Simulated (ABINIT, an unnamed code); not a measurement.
# Ruthenium (P6_3/mmc): phonons and their coupling to the electrons, part 6 of 6

How strong is the electron-phonon coupling in Ruthenium (P6_3/mmc)?

ABINIT 10.8.3; DFT LDA, scalar-relativistic, plane waves, PseudoDojo norm-conserving pseudopotentials.

So far, electron-phonon coupling constant: step 10 (electron-phonon sums) 0.555; step 11 (integration Gaussian, broadening 0.005 Ha) 0.471; step 12 (integration Gaussian, broadening 0.01 Ha) 0.451. Also logarithmic mean frequency weighted by the coupling (K): step 10 306; step 11 299; step 12 296.

### Step 14. A second program

A second program on the same cell, potentials, cutoff and meshes tests the implementation of the phonon response, not its convergence. Its couplings are summed in its own way.

This step: DFT LDA, scalar-relativistic, plane waves, PseudoDojo norm-conserving pseudopotentials (unnamed code).

File input.yaml:

```yaml
crystal:
  lattice:
    - [2.6749010895, 0.0, 0.0]
    - [-1.3374505447, 2.3165322961, 0.0]
    - [0.0, 0.0, 4.2336988772]
  atoms:
    - { symbol: Ru, position: [0.3333333333, 0.6666666667, 0.25] }
    - { symbol: Ru, position: [0.6666666667, 0.3333333333, 0.75] }
kpoints:
  mp_grid: { grid: [12, 12, 6] }
hamiltonian:
  xc: lda
  pseudopotentials: { kind: nc, accuracy: standard }
scf:
  occupations: { method: gaussian, width: 0.27211 }
output:
  eigenvalues: true
basis:
  ecutwfc: 1088.455
phonons:
  method: dfpt
  qmesh: [3, 3, 2]
  temperatures: { t_max: 1000, t_step: 50 }
  qpath:
    path:
      - [[0.0, 0.0, 0.0], [0.5, 0.0, 0.0], [0.33333333, 0.33333333, 0.0], [0.0, 0.0, 0.0], [0.0, 0.0, 0.5], [0.5, 0.0, 0.5], [0.33333333, 0.33333333, 0.5], [0.0, 0.0, 0.5]]
      - [[0.5, 0.0, 0.5], [0.5, 0.0, 0.0]]
      - [[0.33333333, 0.33333333, 0.5], [0.33333333, 0.33333333, 0.0]]
    npoints: 10
  electrical_resistivity: { temperatures: [77, 300], mesh: [24, 24, 12] }
```

Command:

```console
$ dft run input.yaml --threads 16 --pin off --max-ram 32768MiB --backend cpu --events-out ev --progress --plain --runs-dir out
```

Numbers of over 12 decimals in the logs are rounded to 6 here.

The program printed:

```text
Warning: basis.ecutwfc = 1088.455 eV is below the records' recommended 1197.300995 eV, and the density's cutoff is lower with it unless basis.ecutrho_ratio is high enough to keep the records' density cutoff: compare with a run at a higher cutoff
Engine: dft, aarch64-unknown-linux-gnu
Pseudopotentials: kind: nc
Pseudopotential: Ru, nc, valence charge 16, recommended cutoff 1197.300995 eV (normal), Ru.nc.paw (PseudoDojo's, or run here from an input of PseudoDojo's; its table is named by hamiltonian.pseudopotentials.accuracy)
Functional definition: SPW92
  exchange = slater_x
  correlation = pw_c
Crystal: 2 atoms, lattice volume = 26.234 Å³
Basis set: ecut = 1088.455 eV, 2153 PW (Γ), exchange–correlation on 60×60×96 points (8 copies of the dense FFT grid, shifted against one another)
Bands: 20, of which v1, the nominal top of the filled ones, is band 16 counted from 1 (15 counted from 0)
Symmetry: 24 space group operations
k-points: 76 of 864
Non-local potential: Ru, projectors of the file, l = 0: 2, l = 1: 2, l = 2: 2
Initial density: superposition of atomic densities (chi_scale 0.1, normalization cell)
Initial wavefunctions: pseudopotential atomic-orbital guess
Functional: x = slater, c = lda
SCF iter   1: F=—  HF=-5505.233746 eV  |F-HF|=—  |Δ(HF+E_count)|=         —  Δρ=1.26e-1  dr2=3.66e0  ethr=3.10e-3  ⟨swp⟩=6.2  Hψ=15898  notcnv=0
automatic band count: the SCF goes on with 24 bands, as 20 were too few: they end inside the smearing window of the response
preconditioner: auto → none  [metal: Δε(μ)=0.027 eV  Ē_g=11.959 eV  σ=0.272 eV  W_gap=0.06  n_scr=8 (ndim 8)  ℏωp=29.0 eV  f_vac=0.000  D(μ)=1.28/eV (n_scr^D=10)  sad-step TF]
SCF iter   2: F=—  HF=-5504.164905 eV  |F-HF|=—  |Δ(HF+E_count)|=    1.07e0  Δρ=5.40e-2  dr2=6.39e-1  ethr=3.10e-3  ⟨swp⟩=2.7  Hψ=3735  notcnv=0  defer=180
SCF iter   3: F=—  HF=-5503.948406 eV  |F-HF|=—  |Δ(HF+E_count)|=   2.16e-1  Δρ=6.49e-3  dr2=4.27e-3  ethr=2.00e-3  ⟨swp⟩=2.0  Hψ=2634  notcnv=0  defer=178
SCF iter   4: F=—  HF=-5503.947563 eV  |F-HF|=—  |Δ(HF+E_count)|=   8.43e-4  Δρ=7.44e-4  dr2=2.57e-5  ethr=1.33e-5  ⟨swp⟩=2.3  Hψ=2913  notcnv=0  defer=169
SCF iter   5: F=—  HF=-5503.947571 eV  |F-HF|=—  |Δ(HF+E_count)|=   7.96e-6  Δρ=1.43e-4  dr2=2.55e-6  ethr=8.02e-8  ⟨swp⟩=2.5  Hψ=3085  notcnv=0  defer=169
SCF iter   6: F=—  HF=-5503.947573 eV  |F-HF|=—  |Δ(HF+E_count)|=   2.05e-6  Δρ=1.49e-5  dr2=2.10e-8  ethr=7.96e-9  ⟨swp⟩=2.7  Hψ=2993  notcnv=0  defer=169
SCF iter   7: F=—  HF=-5503.947573 eV  |F-HF|=—  |Δ(HF+E_count)|=   6.93e-9  Δρ=2.66e-6  dr2=2.44e-10  ethr=6.55e-11  ⟨swp⟩=2.1  Hψ=2904  notcnv=0  defer=169
SCF iter   8: F=-5503.947573 eV  HF=-5503.947573 eV  |F-HF|=3.64e-12  |Δ(HF+E_count)|=  5.37e-11  Δρ=3.95e-7  dr2=6.21e-12  ethr=1.00e-12  ⟨swp⟩=14.6  Hψ=12373  notcnv=0
SCF 1 converged in 8 iterations: F = -5503.947573 eV  dr2 = 6.21e-12
NSCF: frozen V_eff on 76 k-points
NSCF: frozen V_eff on 172 k-points
DFPT response loops at q = (0, 0, 0) (fractional): preconditioner auto → Kerker (q_TF=auto, 2.820 Å⁻¹) (partly filled bands, converged f_vac=0.000); β = 1.00, the filter's whole step (`scf.mixing.beta` (0.50) is not read by the response loops under this deck's `scf.mixing.preconditioner`; to damp them name `kerker` or `kerker_dos`, under which they read `scf.mixing.beta`, and type it under 1.00, their step now; both keys bind the ground state too); Broyden in place of MSR1
NSCF: frozen V_eff on 344 k-points
DFPT response loops at q = (0, 0, -0.5) (fractional): mixed as the last ones told, above
NSCF: frozen V_eff on 624 k-points
DFPT response loops at q = (0, 0.333333, 0) (fractional): mixed as the last ones told, above
NSCF: frozen V_eff on 624 k-points
DFPT response loops at q = (0, 0.333333, -0.5) (fractional): mixed as the last ones told, above
NSCF: frozen V_eff on 624 k-points
DFPT response loops at q = (0.333333, 0.333333, 0) (fractional): mixed as the last ones told, above
NSCF: frozen V_eff on 624 k-points
DFPT response loops at q = (0.333333, 0.333333, -0.5) (fractional): mixed as the last ones told, above
Bands: 24, of which v1, the nominal top of the filled ones, is band 16 counted from 1 (15 counted from 0)
SCF iter   1: F=—  HF=-5505.233746 eV  |F-HF|=—  |Δ(HF+E_count)|=         —  Δρ=1.26e-1  dr2=3.66e0  ethr=3.10e-3  ⟨swp⟩=6.2  Hψ=8791  notcnv=0
SCF iter   2: F=—  HF=-5504.164905 eV  |F-HF|=—  |Δ(HF+E_count)|=    1.07e0  Δρ=5.40e-2  dr2=6.39e-1  ethr=3.10e-3  ⟨swp⟩=2.7  Hψ=3735  notcnv=0  defer=180
SCF iter   3: F=—  HF=-5503.948406 eV  |F-HF|=—  |Δ(HF+E_count)|=   2.16e-1  Δρ=6.49e-3  dr2=4.27e-3  ethr=2.00e-3  ⟨swp⟩=2.0  Hψ=2634  notcnv=0  defer=178
SCF iter   4: F=—  HF=-5503.947563 eV  |F-HF|=—  |Δ(HF+E_count)|=   8.43e-4  Δρ=7.44e-4  dr2=2.57e-5  ethr=1.33e-5  ⟨swp⟩=2.3  Hψ=2913  notcnv=0  defer=169
SCF iter   5: F=—  HF=-5503.947571 eV  |F-HF|=—  |Δ(HF+E_count)|=   7.96e-6  Δρ=1.43e-4  dr2=2.55e-6  ethr=8.02e-8  ⟨swp⟩=2.5  Hψ=3085  notcnv=0  defer=169
SCF iter   6: F=—  HF=-5503.947573 eV  |F-HF|=—  |Δ(HF+E_count)|=   2.05e-6  Δρ=1.49e-5  dr2=2.10e-8  ethr=7.96e-9  ⟨swp⟩=2.7  Hψ=2993  notcnv=0  defer=169
SCF iter   7: F=—  HF=-5503.947573 eV  |F-HF|=—  |Δ(HF+E_count)|=   6.93e-9  Δρ=2.66e-6  dr2=2.44e-10  ethr=6.55e-11  ⟨swp⟩=2.1  Hψ=2904  notcnv=0  defer=169
SCF iter   8: F=-5503.947573 eV  HF=-5503.947573 eV  |F-HF|=3.64e-12  |Δ(HF+E_count)|=  4.27e-11  Δρ=3.95e-7  dr2=6.23e-12  ethr=1.00e-12  ⟨swp⟩=4.0  Hψ=5802  notcnv=0
SCF 2 converged in 8 iterations: F = -5503.947573 eV  dr2 = 6.23e-12
NSCF: frozen V_eff on 76 k-points
NSCF: frozen V_eff on 95 k-points
[...]
SCF converged after 8 iterations
Free energy (F): -5503.947573 eV
Harris-Foulkes:  -5503.947573 eV  (|F-HF|=3.64e-12)
Internal energy: -5503.895580 eV  (E = F + TS)
E sigma→0 (E₀):  -5503.921577 eV
Entropy (-TS):   -0.051993 eV (-25.996 meV/atom)
Fermi energy:    24.407399 eV
--- Per-component energies (eV) ---
  E_band       = -79.556239
  E_kinetic    = 1774.222567
  E_local      = -2998.178090  (includes V_loc(G=0)·N_el)
  E_nonlocal   = 412.083197
  E_hartree    = 748.814377
  E_xc         = -927.075557
  E_vxc        = -765.312707  (∫ρ·V_xc dr)
  E_ewald      = -4513.762074
  E_smearing   = -0.051993  (= −TS)
  E_closure    = 0.000000  (closes the sum)
  Σ components = -5503.947573   (vs F -5503.947573, Δ=0.00e0)
--- Band table (eV; the first three rows and the last of 76) ---
  k-point 0: bands = [... 12 lower, 21.8431, 22.3796, 22.3796, 22.9496, 22.9496, 25.6788, 25.6788, 25.7249, ... 4 higher]
  k-point 1: bands = [... 12 lower, 21.6874, 22.1952, 22.1952, 23.3641, 23.3641, 24.7454, 25.6878, 25.6878, ... 4 higher]
  k-point 2: bands = [... 12 lower, 21.3890, 21.8091, 21.8091, 22.8952, 24.1894, 24.1894, 25.5308, 25.5308, ... 4 higher]
  k-point 75: bands = [... 12 lower, 21.5666, 21.5666, 23.1509, 23.1509, 25.7197, 25.7197, 33.1463, 33.1463, ... 4 higher]
--- Phonons (Γ-DFPT): 2 representative perturbations + reference (Σ response iterations 8) ---
  ASR residual: 7.758e-4 → 0.000e0 eV/Å²; symmetrization residual: 9.241e-10 eV/Å²
  ASR residual per site (eV/Å²): 7.76e-4 7.76e-4
  Γ frequencies (cm⁻¹): 0.00 0.00 0.00 202.25 202.25 276.30
--- Phonons (arbitrary-q DFPT): 6 irreducible q on the 3×3×2 mesh ---
  q = [0.0000, 0.0000, 0.0000] (star 1, of the zone-centre solve; hermiticity 6.51e-11, symmetrization 3.26e-11): -0.00 0.00 0.00 202.25 202.25 276.30
  q = [0.0000, 0.0000, -0.5000] (star 1, 2 solved perturbations in 248 linear systems a pass and spin channel, the states on 172 of 864 k-point pairs; hermiticity 6.67e-9, symmetrization 3.33e-9): 142.29 142.29 142.29 142.29 221.43 221.43
  q = [0.0000, 0.3333, 0.0000] (star 6, 3 solved perturbations on 312 of 864 k-point pairs; hermiticity 1.22e-8, symmetrization 4.80e-10): 142.13 158.35 219.16 228.87 232.13 253.09
  q = [0.0000, 0.3333, -0.5000] (star 6, 3 solved perturbations on 312 of 864 k-point pairs; hermiticity 1.21e-8, symmetrization 4.06e-10): 175.98 175.98 198.50 198.50 274.63 274.63
  q = [0.3333, 0.3333, 0.0000] (star 2, 2 solved perturbations in 436 linear systems a pass and spin channel, the states on 312 of 864 k-point pairs; hermiticity 6.50e-9, symmetrization 3.25e-9): 186.54 186.54 220.48 220.48 222.14 278.79
  q = [0.3333, 0.3333, -0.5000] (star 2, 2 solved perturbations in 436 linear systems a pass and spin channel, the states on 312 of 864 k-point pairs; hermiticity 6.59e-9, symmetrization 3.30e-9): 188.21 188.21 247.94 247.94 251.95 251.95
  sum rule: each row above includes the acoustic sum rule's correction from the zone centre's row sums; it moved no ω² by more than (1.44 cm⁻¹)²
  mesh force constants: q→R imaginary residual 0.00e0; ASR residual 7.758e-4 → 0.000e0 eV/Å²; symmetrization residual 1.776e-14 eV/Å²
  interpolated dispersion: 93 rows × 6 modes
  density of states and harmonic sums: on the 27×27×16 q-mesh, interpolated from the force constants of a 3×3×2 supercell (no non-analytic term)
  largest difference from the sums on the solved wave vectors: F 3.31e-2 eV, S 4.74e-5 and C_V 1.43e-5 eV/K
  zero-point energy: 0.077315 eV/cell   skipped modes (ω ≤ 0): 3   left out of the sums: 4.29e-5 of the cell's modes: C_V's classical limit lies that fraction below 3 k_B per atom; for a crystal, a wire or a layer, F and S can be off by more, and a phonons.interpolated_qmesh denser along its periods is the remedy for the sampling
--- Electrical resistivity: potentials and phonons of a 3×3×2 supercell ---
  scattering by harmonic phonons alone, with no dipole-dipole term; scattering by other electrons, impurities, surfaces and spin disorder is left out, and so is spin–orbit coupling
  the resistivity is that of a variational response, whose dependence on the energy is improved iteratively
  at the Fermi level of each mesh (of a tensor a third of its trace):
           mesh   spin    states/(eV spin)  plasma energy (eV)         λ      λ_tr    ħω_log (meV)
       24×24×12                     0.7776              9.1048    0.4464    0.4634          24.769
        12×12×6                     0.7715              8.9965    0.4410    0.4582          24.794
          6×6×3                     0.8613              9.4120    0.4861    0.5281          24.685
  resistivity on the deck's mesh, µΩ·cm:
     T (K)       trace/3  mesh converged            xx            yy            zz    lowest order   relaxation time
     77.00     4.2221e-1              no     4.4813e-1     4.4813e-1     3.7038e-1       6.0428e-1         4.2663e-1
    300.00      5.9564e0              no      6.4699e0      6.4699e0      4.9294e0        6.2951e0          5.7565e0
  mean free path at 77 K (of a tensor a third of its trace): 142 nm by what each carries, 107 by the Fermi surface alone
  Hall coefficient in a weak field at 77 K (a third of the trace): 1.636e-10 m³/C (as a tensor it moves by 5.7 % between the two finest meshes); by each state's relaxation time: 1.495e-10 m³/C; by a constant relaxation time: 8.418e-11 m³/C
  mean free path at 300 K (of a tensor a third of its trace): 9.17 nm by what each carries, 7.62 by the Fermi surface alone
  Hall coefficient in a weak field at 300 K (a third of the trace): 1.702e-10 m³/C (as a tensor it moves by 6.8 % between the two finest meshes); by each state's relaxation time: 1.316e-10 m³/C; by a constant relaxation time: 8.402e-11 m³/C
  the resistivity times a path that all electrons share, by the Fermi surface of the deck's mesh alone (a third of the trace): 4.541e-16 Ω·m²
  not converged in the mesh (λ; λ_tr; the resistivity at 77 K by 12.67 %; the resistivity at 300 K by 11.41 %): between neighbouring meshes, the two finest first, λ moves by 1.22 % and 10.22 %, λ_tr by 3.94 % and 16.09 % and the resistivity by up to 12.67 % and 11.06 %; an estimate, no bound, puts it up to 1.3e-7 % above the Boltzmann equation's exact value after up to 4 iterations (at most 30 are made, fewer where the estimate is under 1.0e-6 % of each spin channel's own resistivity)
  vibrations of 18 cells: unjudged by the run; compare a larger repeat
  the changes of the potential over all sites missed a rigid shift's by 0.00 % (the site terms' by 0.00 %)
  at the force constants' own smearing the fine mesh and the k-points of their solves give squared frequencies that differ by 4.5 % of the larger at the most, at (0.3333, 0.3333, 0)
```

The job ended after 2.5 min (16 threads of Arm Neoverse V2, shared host; peak memory 2 GiB).

Read from the output:

```yaml
sum_rule_residual_before_enforcement: 7.76e-4 eV/Å²
mean_frequency: 207.9 cm⁻¹
debye_temperature_second_moment: 396 K
logarithmic_mean_frequency: 201.8 cm⁻¹
electron_phonon_coupling_constant: 0.4464
logarithmic_mean_frequency_weighted_by_the_coupling: 287.4 K
zero_point_energy_per_atom: 38.66 meV
heat_capacity_at_300_k: 22.90 J/(mol atoms K)
vibrational_entropy_at_300_k: 26.82 J/(mol atoms K)
```

The alpha^2 F has structure finer than the step of the table below, so its rows give means over 1 meV, whole bins alone (the curve runs from 0.067 to 34.1 meV). Peaks (meV: height): 19.5: 0.383, 21.7: 0.398, 24.2: 0.458, 27.4: 0.544, 32.1: 0.583.

Table of alpha^2 F by phonon energy; means over each step:

```
phonon energy (meV)  alpha^2 F
                  2          0
                  3     7.5e-5
                  4     2.9e-4
                  5     5.4e-4
                  6     9.2e-4
                  7    0.00134
                  8    0.00186
                  9    0.00256
                 10    0.00347
                 11    0.00462
                 12    0.00611
                 13    0.00801
                 14     0.0106
                 15     0.0142
                 16     0.0198
                 17     0.0348
                 18     0.0910
                 19      0.165
                 20      0.298
                 21      0.349
                 22      0.383
                 23      0.292
                 24      0.383
                 25      0.341
                 26      0.340
                 27      0.482
                 28      0.495
                 29      0.385
                 30      0.272
                 31      0.347
                 32      0.494
                 33      0.358
```

### Step 15. Side by side: ABINIT PseudoDojo and the unnamed code, PseudoDojo

Numbers from this step:

* root-mean-square difference: 0.03 cm⁻¹
* largest difference: 0.06 cm⁻¹
* root-mean-square difference on the path: 2 cm⁻¹
* largest difference on the path: 6.1 cm⁻¹

The two runs side by side. Further quantities:

```
 quantity  ABINIT PseudoDojo  unnamed, PseudoDojo
        λ             0.5552               0.446
ω_log (K)              306.1               287.4
```

At the solved wavevectors the largest difference (acoustic modes at Γ apart) is 0.02 % of the highest mode (on the interpolated path 2 %); λ differs by 24 %.

### Step 16. Outcome

```json
{
  "space group after relaxation": "P6_3/mmc",
  "volume per atom": "13.1 Å³",
  "highest optical zone-centre mode (no LO-TO term)": "276.3 cm⁻¹",
  "lowest optical zone-centre mode": "202.2 cm⁻¹",
  "q mesh": "3×3×2",
  "lowest mode on the q mesh (acoustic ones at the zone centre apart)": "142.1 cm⁻¹",
  "zero-point energy per atom": "39.0 meV",
  "heat capacity at 300 K": "22.9 J/(mol atoms K)",
  "vibrational entropy at 300 K": "26.6 J/(mol atoms K)",
  "electron-phonon coupling constant": "0.555",
  "logarithmic mean frequency weighted by the coupling": "306.1 K",
  "density of states at the Fermi level": "1.56 states/eV/cell",
  "imaginary modes on the q mesh": "none",
  "largest difference from the unnamed code, PseudoDojo": "0.06 cm⁻¹"
}
```

In words: These meshes don't fix the electron-phonon coupling of Ruthenium (P6_3/mmc): λ on the q mesh runs from 0.45 to 0.56 with the way of summing. Ruthenium (P6_3/mmc) is dynamically stable on the 3×3×2 mesh; its spectrum reaches 289 cm⁻¹. At the LDA level the optical modes of Ruthenium (P6_3/mmc) at the zone centre run from 202 to 276 cm⁻¹. Along axes with an odd number of divisions the mesh misses the zone-boundary points at one half, where instabilities often lie; those are only interpolated. The base run prints -0.33 GPa, mostly the error of a finite basis; the relaxation, with a smoothed and higher cutoff, had brought the cell to rest. λ is 0.56 by tetrahedra on the dense mesh and 0.45 by the unnamed code's sums without a broadening; neither is converged in the meshes. ABINIT PseudoDojo and the unnamed code, PseudoDojo agree to 0.06 cm⁻¹ (0.02 % of the highest mode compared) on all solved modes but the acoustic ones at Γ. Their interpolated bands part by up to 6 cm⁻¹. These are harmonic frequencies at zero temperature: anharmonic shifts and linewidths and thermal expansion are left out. In a metal the frequencies hang on the k mesh and the smearing, most of all near Kohn anomalies. The unnamed code warns that the cutoff lies 9 % under the one recommended for these files; agreement at one cutoff is not convergence. The q mesh stands for a supercell only 8.0 Å across, so branches between the solved wavevectors are rough.

[Host names and launcher messages were left out of these logs when they were recorded.]

[Logs are printed without paths, hosts, clocks, repeated set-up lines and the standing remarks that a program may print on its own settings, such as how far it seeks lower states.]

[Hosts, paths, dates, database ids (printed as entryN), source tags and the programs' standing remarks are cut or masked in the printed files.]
